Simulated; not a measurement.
## Beyond Born charges in PbS (Galena)

Wanted: dynamical quadrupoles and the clamped-ion piezoelectric tensor of PbS (Galena).

Calculated with an electronic-structure code; DFT PBE, scalar-relativistic, plane waves, norm-conserving pseudopotentials.

The database entry behind the starting cell differs from later determinations by our own check (about 0.1 % short), so it need not match the best structure at ambient conditions.

In doubt: the program warns that the response may not be converged on this k-mesh (step 3), which bears on dielectric and field responses.

**1. Starting point**

It takes space group Fm-3m (No. 225, cubic). The conventional cell has a = 5.931 Å, b = 5.931 Å, c = 5.931 Å, α = 90.00°, β = 90.00°, γ = 90.00°. Pb has 6 S at 2.97 Å nearest. Nearest to S lie 6 Pb at 2.97 Å. Farther neighbours and most contacts between anions are not listed.

**2. The cell as tabulated**

The cell keeps its given size, so that the results do not carry the functional's error in volume. Symmetry or small forces leave the ions in place.

Contents of input.yaml:

```yaml
crystal:
  lattice:
    - [0.0, 2.96575, 2.96575]
    - [2.96575, 0.0, 2.96575]
    - [2.96575, 2.96575, 0.0]
  atoms:
    - { symbol: Pb, position: [0.0, 0.0, 0.0] }
    - { symbol: S, position: [0.5, 0.5, 0.5] }
kpoints:
  mp_grid: { grid: [10, 10, 10] }
hamiltonian:
  xc: pbe
  pseudopotentials: { kind: nc }
scf:
  occupations: { method: gaussian, width: 0.02 }
output:
  forces: true
  stress: true
  eigenvalues: true
  populations: true
  write_density: true
  write_potential: true
  elf: true
  volumetric_format: npy
```

Launch:

```bash
$ dft run input.yaml --threads 4 --pin off --max-ram 9216MiB --backend cpu --events-out ev --progress --plain --runs-dir out
```

Numbers of over 12 decimals in the logs are rounded to 6 here.

What it wrote:

```text
Engine: dft, x86_64-unknown-linux-gnu
Pseudopotentials: kind: nc
Pseudopotential: Pb, nc, valence charge 14, recommended cutoff 850 eV (normal), Pb.nc.paw
Pseudopotential: S, nc, valence charge 6, recommended cutoff 770 eV (normal), S.nc.paw (PseudoDojo's, or run here from an input of PseudoDojo's)
Functional definition: PBE
  parameter kappa = 0.804
  parameter beta = 0.066725
  exchange = pbe_x(kappa = kappa, mu = beta*pi^2/3)
  correlation = pbe_c(beta = beta)
Crystal: 2 atoms, lattice volume = 52.172 Å³
Basis set: ecut = 850 eV, 2891 PW (Γ), exchange–correlation on 80×80×80 points (8 copies of the dense FFT grid, shifted against one another)
Bands: 14, of which v1, the nominal top of the filled ones, is band 10 counted from 1 (9 counted from 0)
Symmetry: 48 space group operations
Space group: Fm-3m (ITA 225), of the structure as read, at distance tolerance 3.7e-5 Å
k-points: 47 of 1000
Non-local potential: Pb, projectors of the file, l = 0: 3, l = 1: 3, l = 2: 2, l = 3: 1
Non-local potential: S, projectors of the file, l = 0: 2, l = 1: 2, l = 2: 2
Initial density: superposition of atomic densities (chi_scale 0.1, normalization cell, long waves kept (reshape's long-wave potential 0.00 eV rms))
Initial wavefunctions: pseudopotential atomic-orbital guess
Functional: x = pbe(κ = 0.804, μ = 0.219515), c = pbe(β = 0.066725)
SCF iter   1: F=—  HF=-2555.485832 eV  |F-HF|=—  |Δ(HF+E_count)|=         —  Δρ=3.09e-2  dr2=1.09e0  ethr=3.10e-3  ⟨swp⟩=16.7  Hψ=8374  notcnv=0
preconditioner: auto → none  [insulator: Δε(μ)=0.741 eV  Ē_g=15.330 eV  σ=0.020 eV  W_gap=1.00  n_scr=14 (ndim 8)  ℏωp=23.0 eV  f_vac=0.000  D(μ)=0.00/eV (n_scr^D=0)  ε∞_Penn≈3.2]
SCF iter   2: F=—  HF=-2555.234221 eV  |F-HF|=—  |Δ(HF+E_count)|=   2.52e-1  Δρ=1.59e-2  dr2=1.62e-1  ethr=3.10e-3  ⟨swp⟩=5.9  Hψ=2369  notcnv=0
SCF iter   3: F=—  HF=-2555.195958 eV  |F-HF|=—  |Δ(HF+E_count)|=   3.83e-2  Δρ=5.97e-3  dr2=1.54e-2  ethr=8.12e-4  ⟨swp⟩=5.0  Hψ=1907  notcnv=0
SCF iter   4: F=—  HF=-2555.199811 eV  |F-HF|=—  |Δ(HF+E_count)|=   3.85e-3  Δρ=1.06e-3  dr2=2.66e-4  ethr=7.68e-5  ⟨swp⟩=4.7  Hψ=2006  notcnv=0
SCF iter   5: F=—  HF=-2555.199731 eV  |F-HF|=—  |Δ(HF+E_count)|=   8.03e-5  Δρ=2.80e-4  dr2=3.81e-5  ethr=1.33e-6  ⟨swp⟩=4.1  Hψ=2021  notcnv=0
SCF iter   6: F=—  HF=-2555.199715 eV  |F-HF|=—  |Δ(HF+E_count)|=   1.59e-5  Δρ=3.06e-5  dr2=4.02e-7  ethr=1.91e-7  ⟨swp⟩=3.8  Hψ=1619  notcnv=0
SCF iter   7: F=-2555.199715 eV  HF=-2555.199715 eV  |F-HF|=1.47e-8  |Δ(HF+E_count)|=   1.81e-7  Δρ=9.92e-6  dr2=5.33e-8  ethr=5.00e-10  ⟨swp⟩=25.3  Hψ=10410  notcnv=0
SCF 1 converged in 7 iterations: F = -2555.199715 eV  dr2 = 5.33e-8
SCF converged after 7 iterations
Free energy (F): -2555.199715 eV
Harris-Foulkes:  -2555.199715 eV  (|F-HF|=1.47e-8)
Internal energy: -2555.199715 eV  (E = F + TS)
E sigma→0 (E₀):  -2555.199715 eV
Fermi energy:    8.892106 eV
--- Per-component energies (eV) ---
  E_band       = -50.085488
  E_kinetic    = 1082.027547
  E_local      = -1296.015096  (includes V_loc(G=0)·N_el)
  E_nonlocal   = -265.914920
  E_hartree    = 416.577496
  E_xc         = -978.518340
  E_vxc        = -403.330494  (∫ρ·V_xc dr)
  E_ewald      = -1513.356403
  E_smearing   = -0.000000  (= −TS)
  E_closure    = 0.000000  (closes the sum)
  Σ components = -2555.199715   (vs F -2555.199715, Δ=0.00e0)
--- Forces (eV/Å), atoms counted from 1 ---
  atom   1  Pb    -0.00000000     0.00000000    -0.00000000
  atom   2  S      0.00000000    -0.00000000    -0.00000000
  max |Σ_I F_I| component: 3.15e-30 eV/Å
--- Stress (GPa, compression-positive) ---
        2.254533      -0.000000       0.000000
        0.000000       2.254533      -0.000000
       -0.000000       0.000000       2.254533
  P = ⅓ Tr σ = 2.2545 GPa (22.545 kbar)
--- Band table (eV; the first three rows and the last of 47) ---
  k-point 0: bands = [... 6 lower, 2.6736, 6.5332, 6.5332, 6.5332, 13.9303, 13.9303, 13.9303, 15.4104]
  k-point 1: bands = [... 6 lower, 2.3719, 6.5600, 6.5600, 6.7623, 13.0403, 13.3774, 13.3774, 15.3982]
  k-point 2: bands = [... 6 lower, 1.6610, 6.6383, 6.6383, 7.2651, 11.6842, 12.3984, 12.3984, 15.4146]
  k-point 46: bands = [... 6 lower, 0.8220, 4.0260, 4.5551, 7.3478, 11.3066, 13.1134, 13.6351, 16.0554]
--- Löwdin populations: 2 sites ---
  site symbol       q [e]
     0     Pb     13.5237
     1      S      6.4146
  spilling = 0.003082 (of n_electrons = 20.000000)
```

Wall time 9.7 s (4 threads of Intel Xeon at 2.50GHz (Skylake/Cascade Lake), shared host); peak memory 0.43 GiB.

The column dr2 measures how far the density is from self-consistency, as an energy; F and HF (Harris–Foulkes) agree once it is small.

This step gave:

* free energy: -2555.1997 eV
* pressure: 2.255 GPa
* energy per atom: -1277.5999 eV
* volume per atom: 26.09 Å³/atom
* VBM k: 0, 0, -0.5
* CBM k: 0, 0, -0.5
* gap on the ground-state mesh: 0.3621 eV
* direct gap on the ground-state mesh: 0.3621 eV

Valence density in the ac plane of the conventional cell at fractional y = 0.000, with atoms of Pb and S within 0.2 Å of it. It is the smooth field of the valence electrons, not physical close to the nuclei.

Values in e/Å³, 16 rows by 16 columns, each cell a mean:
```
3.3 4.2 1.3 0.3 0.2 0.5 1.0 0.8 0.6 1.0 0.7 0.3 0.2 0.6 2.9 4.1
3.4 1.9 0.6 0.2 0.2 0.3 0.7 1.0 1.0 0.9 0.5 0.2 0.2 0.3 1.2 2.9
0.7 0.5 0.2 0.1 0.1 0.2 0.3 0.5 0.5 0.4 0.2 0.1 0.1 0.1 0.3 0.6
0.2 0.2 0.1 0.1 0.1 0.1 0.2 0.2 0.2 0.2 0.1 0.1 0.1 0.1 0.2 0.2
0.3 0.2 0.1 0.1 0.1 0.1 0.2 0.3 0.3 0.3 0.1 0.1 0.1 0.1 0.2 0.3
0.8 0.6 0.3 0.1 0.1 0.2 0.6 1.3 1.6 0.9 0.3 0.1 0.1 0.2 0.5 0.7
1.0 1.0 0.6 0.2 0.2 0.5 1.9 4.2 4.3 3.1 0.9 0.3 0.2 0.4 0.9 1.0
0.3 1.0 0.8 0.3 0.2 0.7 3.4 3.3 2.0 4.3 1.6 0.3 0.2 0.5 1.0 0.6
0.6 1.0 0.7 0.3 0.2 0.6 2.9 4.1 3.3 4.2 1.3 0.3 0.2 0.5 1.0 0.8
1.0 0.9 0.5 0.2 0.2 0.3 1.2 2.9 3.4 1.9 0.6 0.2 0.2 0.3 0.7 1.0
0.5 0.4 0.2 0.1 0.1 0.1 0.3 0.6 0.7 0.5 0.2 0.1 0.1 0.2 0.3 0.5
0.2 0.2 0.1 0.1 0.1 0.1 0.2 0.2 0.2 0.2 0.1 0.1 0.1 0.1 0.2 0.2
0.3 0.3 0.1 0.1 0.1 0.1 0.2 0.3 0.3 0.2 0.1 0.1 0.1 0.1 0.2 0.3
1.6 0.9 0.3 0.1 0.1 0.2 0.5 0.7 0.8 0.6 0.3 0.1 0.1 0.2 0.6 1.3
4.3 3.1 0.9 0.3 0.2 0.4 0.9 1.0 1.0 1.0 0.6 0.2 0.2 0.5 1.9 4.2
2.0 4.3 1.6 0.3 0.2 0.5 1.0 0.6 0.3 1.0 0.8 0.3 0.2 0.7 3.4 3.3
```
Columns run along a (5.9 Å), rows up along c (5.9 Å), edges of the conventional cell, whose origin can differ from the input's. Atoms in or near the plane, at fractional coordinates: Pb at (0.00, 0.00), Pb at (0.50, 0.50), S at (0.50, 0.00), S at (0.00, 0.50).

Electrostatic potential energy in the ac plane of the conventional cell at fractional y = 0.000, with atoms of Pb and S within 0.2 Å of it. With pseudopotentials it is smooth inside the atoms' cores, unlike the true potential.

Ten even steps from '0' (-87 eV) to '9' (12 eV), each cell a mean:
```
0379996104899851
4689998667999975
8899999999999998
9999999999999999
9999999999999999
8999998767999998
3699986324799974
0389984002699960
0489985103799961
6799997546899986
9999999888999999
9999999999999999
9999999999999999
6799999889999987
2479997436999863
0269996003899840
```
Columns run along a (5.9 Å; values clipped at the 3rd and 97th percentile), rows up along c (5.9 Å), edges of the conventional cell, whose origin can differ from the input's. Atoms in or near the plane, at fractional coordinates: Pb at (0.00, 0.00), Pb at (0.50, 0.50), S at (0.50, 0.00), S at (0.00, 0.50).

ELF in the ac plane of the conventional cell at fractional y = 0.000, with atoms of Pb and S within 0.2 Å of it. It is the smooth field of the valence electrons, not physical close to the nuclei.

Values, 16 rows by 16 columns, each cell a mean:
```
0.12 0.33 0.37 0.26 0.37 0.76 0.79 0.38 0.24 0.67 0.83 0.56 0.24 0.33 0.38 0.19
0.38 0.39 0.34 0.22 0.30 0.67 0.82 0.79 0.77 0.83 0.78 0.46 0.20 0.29 0.37 0.38
0.33 0.31 0.25 0.14 0.17 0.45 0.67 0.76 0.77 0.72 0.57 0.27 0.12 0.20 0.29 0.33
0.25 0.22 0.16 0.08 0.07 0.17 0.30 0.37 0.39 0.33 0.23 0.10 0.06 0.12 0.20 0.24
0.58 0.52 0.37 0.17 0.08 0.14 0.22 0.26 0.27 0.25 0.18 0.10 0.10 0.27 0.46 0.56
0.83 0.81 0.69 0.37 0.16 0.25 0.34 0.37 0.37 0.36 0.30 0.18 0.23 0.57 0.78 0.83
0.56 0.77 0.81 0.52 0.22 0.31 0.39 0.33 0.28 0.37 0.36 0.25 0.33 0.72 0.83 0.67
0.09 0.56 0.83 0.58 0.25 0.33 0.38 0.12 0.06 0.28 0.37 0.27 0.39 0.77 0.77 0.24
0.24 0.67 0.83 0.56 0.24 0.33 0.38 0.19 0.12 0.33 0.37 0.26 0.37 0.76 0.79 0.38
0.77 0.83 0.78 0.46 0.20 0.29 0.37 0.38 0.38 0.39 0.34 0.22 0.30 0.67 0.82 0.79
0.77 0.72 0.57 0.27 0.12 0.20 0.29 0.33 0.33 0.31 0.25 0.14 0.17 0.45 0.67 0.76
0.39 0.33 0.23 0.10 0.06 0.12 0.20 0.24 0.25 0.22 0.16 0.08 0.07 0.17 0.30 0.37
0.27 0.25 0.18 0.10 0.10 0.27 0.46 0.56 0.58 0.52 0.37 0.17 0.08 0.14 0.22 0.26
0.37 0.36 0.30 0.18 0.23 0.57 0.78 0.83 0.83 0.81 0.69 0.37 0.16 0.25 0.34 0.37
0.28 0.37 0.36 0.25 0.33 0.72 0.83 0.67 0.56 0.77 0.81 0.52 0.22 0.31 0.39 0.33
0.06 0.28 0.37 0.27 0.39 0.77 0.77 0.24 0.09 0.56 0.83 0.58 0.25 0.33 0.38 0.12
```
Columns run along a (5.9 Å), rows up along c (5.9 Å), edges of the conventional cell, whose origin can differ from the input's. Atoms in or near the plane, at fractional coordinates: Pb at (0.00, 0.00), Pb at (0.50, 0.50), S at (0.50, 0.00), S at (0.00, 0.50).

**3. Dynamical quadrupoles, k-mesh 10×10×10**

Beyond the dipole, a moving atom induces a quadrupole, which enters the long-range coupling of acoustic modes.

input.yaml, the sections that differ from step 2:

```yaml
scf:
  occupations: { method: fixed }
output:
  eigenvalues: true
phonons:
  method: dfpt
  dielectric: true
  rigid_motions: translations
  dynamical_quadrupoles: true
# crystal, kpoints, hamiltonian: as in step 2
```

What it wrote:

```text
[...]
Crystal: 2 atoms, lattice volume = 52.172 Å³
Basis set: ecut = 850 eV, 2891 PW (Γ), exchange–correlation on 80×80×80 points (8 copies of the dense FFT grid, shifted against one another)
Bands: 14, of which v1, the nominal top of the filled ones, is band 10 counted from 1 (9 counted from 0)
Symmetry: 48 space group operations
k-points: 102 of 1000 (irreducible under 8 space group operations, time reversal used)
[...]
SCF iter   1: F=—  HF=-2555.483931 eV  |F-HF|=—  |Δ(HF+E_count)|=         —  Δρ=3.09e-2  dr2=1.09e0  ethr=3.10e-3  ⟨swp⟩=9.2  Hψ=9355  notcnv=0  defer=160
[...]
SCF iter   9: F=-2555.199715 eV  HF=-2555.199715 eV  |F-HF|=4.55e-12  |Δ(HF+E_count)|=  1.66e-10  Δρ=1.97e-7  dr2=7.64e-12  ethr=1.00e-12  ⟨swp⟩=25.6  Hψ=23809  notcnv=0
SCF 1 converged in 9 iterations: F = -2555.199715 eV  dr2 = 7.64e-12
NSCF: frozen V_eff on 2 k-points
DFPT response loops at Γ: preconditioner auto → none (the input reference at scf.mixing.eps_inf says where Resta's filter doesn't serve); β = 0.50; Broyden in place of MSR1
WARN: field response: the 10×10×10 k-mesh looks too coarse for the field response at k = (0.0000, 0.0000, -0.5000), direct gap 0.362 eV: take ε∞, Z* and everything formed from them as unconverged in the mesh. The response there varies over an interband length of 3.93 Å as this mesh's differences read it, which a coarse mesh reads short; the mesh's real-space period, 41.9 Å, is under 14 times that, 55.0 Å: field_mesh: auto, beside no phonons.dynamical_quadrupoles, solves it inside a basis that this mesh spans and, under method: fd, where it gets none, on a denser mesh; else type a denser kpoints.mp_grid, and compare
SCF converged after 9 iterations
Free energy (F): -2555.199715 eV
[...]
Internal energy: -2555.199715 eV  (E = F + TS)
E sigma→0 (E₀):  -2555.199715 eV
Fermi energy:    8.711224 eV
[...]
--- Band table (eV; the first three rows and the last of 102) ---
  k-point 0: bands = [... 6 lower, 2.6738, 6.5333, 6.5333, 6.5333, 13.9304, 13.9304, 13.9304, 15.4105]
  k-point 1: bands = [... 6 lower, 2.3721, 6.5601, 6.5601, 6.7624, 13.0405, 13.3775, 13.3775, 15.3984]
  k-point 2: bands = [... 6 lower, 1.6611, 6.6384, 6.6384, 7.2652, 11.6843, 12.3985, 12.3985, 15.4148]
  k-point 101: bands = [... 6 lower, 0.8222, 4.0261, 4.5552, 7.3479, 11.3067, 13.1136, 13.6353, 16.0555]
--- Phonons (Γ-DFPT): 2 representative perturbations + reference, on 102 of 1000 k-points (Σ response iterations 12) ---
  k mesh reduced under 8 symmetry operations, with k and −k counted as one. Each operation leaves every solved perturbation unchanged. A smaller set is not considered because the run solves the response to a homogeneous field
  ASR residual: 1.803e-4 → 0.000e0 eV/Å²; symmetrization residual: 1.687e-5 eV/Å²
  ASR residual per site (eV/Å²): 1.80e-4 3.80e-5
  Γ frequencies (cm⁻¹): 0.00 0.00 0.00 73.36 73.36 73.36
  ε∞ (high-frequency dielectric tensor):
       16.707748    -0.000000    -0.000000
        0.000000    16.707748    -0.000000
        0.000000     0.000000    16.707748
  ε⁰ (static dielectric tensor: ions relaxed, cell fixed):
      136.583684    -0.000000     0.000000
       -0.000000   136.583684     0.000000
        0.000000     0.000000   136.583684
  ε⁰ − ε∞ (ionic part):
      119.875936    -0.000000     0.000000
       -0.000000   119.875936     0.000000
        0.000000     0.000000   119.875936
  softest optical mode at Γ: 73.36 cm⁻¹; the repairs (sum rule, projections) moved no ω² at Γ by more than (1.09 cm⁻¹)²
  Born effective charges Z* (e; rows j = field, columns β = displacement):
    site 0:
         4.35758   -0.00000    0.00000
        -0.00000    4.35758    0.00000
        -0.00000    0.00000    4.35758
    site 1:
        -4.35758    0.00000   -0.00000
         0.00000   -4.35758   -0.00000
         0.00000   -0.00000   -4.35758
  Z* charge neutrality: 8.391e-6 e pre-enforcement
  k-mesh period / interband length: 41.9 Å / 3.93 Å = 10.68 at k = (0.0000, 0.0000, -0.5000), direct gap 0.362 eV — UNDER 14: by this measure the k-mesh is too coarse for the response
  optical modes at Γ without the LO–TO term, one row a degenerate level:
      ω (cm⁻¹)  modes    IR ((D/Å)²/amu)
         73.36      3            47.3360
  optical modes at Γ + LO–TO along q̂ = [1.0000, 0.0000, 0.0000]:
      ω (cm⁻¹)  modes    IR ((D/Å)²/amu)
         73.36      2            31.5573
        209.74      1            15.7787
  optical modes at Γ + LO–TO along q̂ = [0.0000, 1.0000, 0.0000]:
      ω (cm⁻¹)  modes    IR ((D/Å)²/amu)
         73.36      2            31.5573
        209.74      1            15.7787
  optical modes at Γ + LO–TO along q̂ = [0.0000, 0.0000, 1.0000]:
      ω (cm⁻¹)  modes    IR ((D/Å)²/amu)
         73.36      2            31.5573
        209.74      1            15.7787
  Dynamical quadrupoles Q (e·Å), at zero macroscopic field:
    site 0          xx        yy        zz        yz        xz        xy
      x         0.0000    0.0000    0.0000    0.0000    0.0000    0.0000
      y         0.0000    0.0000    0.0000    0.0000    0.0000    0.0000
      z         0.0000    0.0000    0.0000    0.0000    0.0000    0.0000
    site 1          xx        yy        zz        yz        xz        xy
      x         0.0000    0.0000    0.0000    0.0000    0.0000    0.0000
      y         0.0000    0.0000    0.0000    0.0000    0.0000    0.0000
      z         0.0000    0.0000    0.0000    0.0000    0.0000    0.0000
  Q's dependence on the step in q: 0.00e0 e·Å; a scale of what the loops' stops leave: 0.00e0 e·Å; fit residual: 0.00e0 e·Å
  Clamped-ion proper piezoelectric tensor, from the sum of Q over the cell (C/m²):
                    xx        yy        zz        yz        xz        xy
      x        0.00000   0.00000   0.00000   0.00000   0.00000   0.00000
      y        0.00000   0.00000   0.00000   0.00000   0.00000   0.00000
      z        0.00000   0.00000   0.00000   0.00000   0.00000   0.00000
```

The job ended after 90 s (4 threads; peak memory 1.1 GiB).

Numbers from this step:

```yaml
gamma_frequencies: 0, 0, 0, 73.36, 73.36, 73.36 cm⁻¹ (negative: imaginary), no LO-TO term
point_group: m-3m
```

ε∞:

```
16.71  0.00  0.00
 0.00 16.71  0.00
 0.00  0.00 16.71
```

Born charge (rows field, columns displacement) (e), principal values of the symmetric part by kind of site:

```tsv
atom	atoms with these values	low	middle	high	mean
Pb1	1	4.36	4.36	4.36	4.36
S2	1	-4.36	-4.36	-4.36	-4.36
```

In full for S2:

```
-4.36  0.00  0.00
 0.00 -4.36  0.00
 0.00  0.00 -4.36
```

ε₀ (ions relaxed, fixed cell):

```
136.6   0.0   0.0
  0.0 136.6   0.0
  0.0   0.0 136.6
```

No LO-TO term; unit eigenvectors of the mass-weighted matrix. Modes at Γ, with each element's share of the kinetic energy:

```tsv
mode	frequency (cm⁻¹)	symmetry	Pb %	S %
1	0.0	T1u	87	13
2	0.0	T1u	87	13
3	0.0	T1u	87	13
4	73.4	T1u	13	87
5	73.4	T1u	13	87
6	73.4	T1u	13	87
```

Displacements in mode 6 (73.4 cm⁻¹), the largest set to 1:
```
Pb1  0.00 -0.15  0.05
S2   0.00  1.00 -0.32
```

Transverse modes. Infrared lines, with heights relative to the strongest:

```tsv
position (cm⁻¹)	label	IR intensity ((D/A)^2/amu), degenerate modes summed, relative
73	T1u	100
```

Lorentz oscillators from the run's modes, damping 2 % of each frequency (typed, at least 3 cm⁻¹). The reflectivity, E along x by wavenumber; read off at these points:

```tsv
wavenumber (cm⁻¹)	reflectivity, E along x
5.0	0.71
10.0	0.712
15.0	0.714
20.0	0.718
25.0	0.722
30.0	0.729
35.0	0.737
40.0	0.746
45.0	0.758
50.0	0.772
55.0	0.791
60.0	0.814
65.0	0.845
70.0	0.895
75.0	0.967
80.0	0.981
85.0	0.984
90.0	0.986
95.0	0.987
100.0	0.987
105.0	0.987
110.0	0.987
115.0	0.987
117.3	0.987
120.0	0.986
125.0	0.986
130.0	0.985
135.0	0.984
140.0	0.983
145.0	0.982
150.0	0.981
155.0	0.978
160.0	0.976
165.0	0.973
```

Quadrupole components over 0.05 e·Å (displacement β, moment γδ):

```tsv
atom	β	γδ	Q (e·Å)
```

The ε∞ is isotropic, 16.71. Mean Born charge (rows field, columns displacement): Pb1 4.36, S2 -4.36 e.

(Continued in part 2 of 2.)

[Launcher and loader lines and one remark on files are left out of these logs.]

[Logs are printed without paths, hosts, clocks, repeated set-up lines and the standing remarks that a program may print on its own settings, such as how far it seeks lower states.]

[Hosts, paths, dates, database ids (printed as entryN), source tags and the programs' standing remarks are cut or masked in the printed files.]
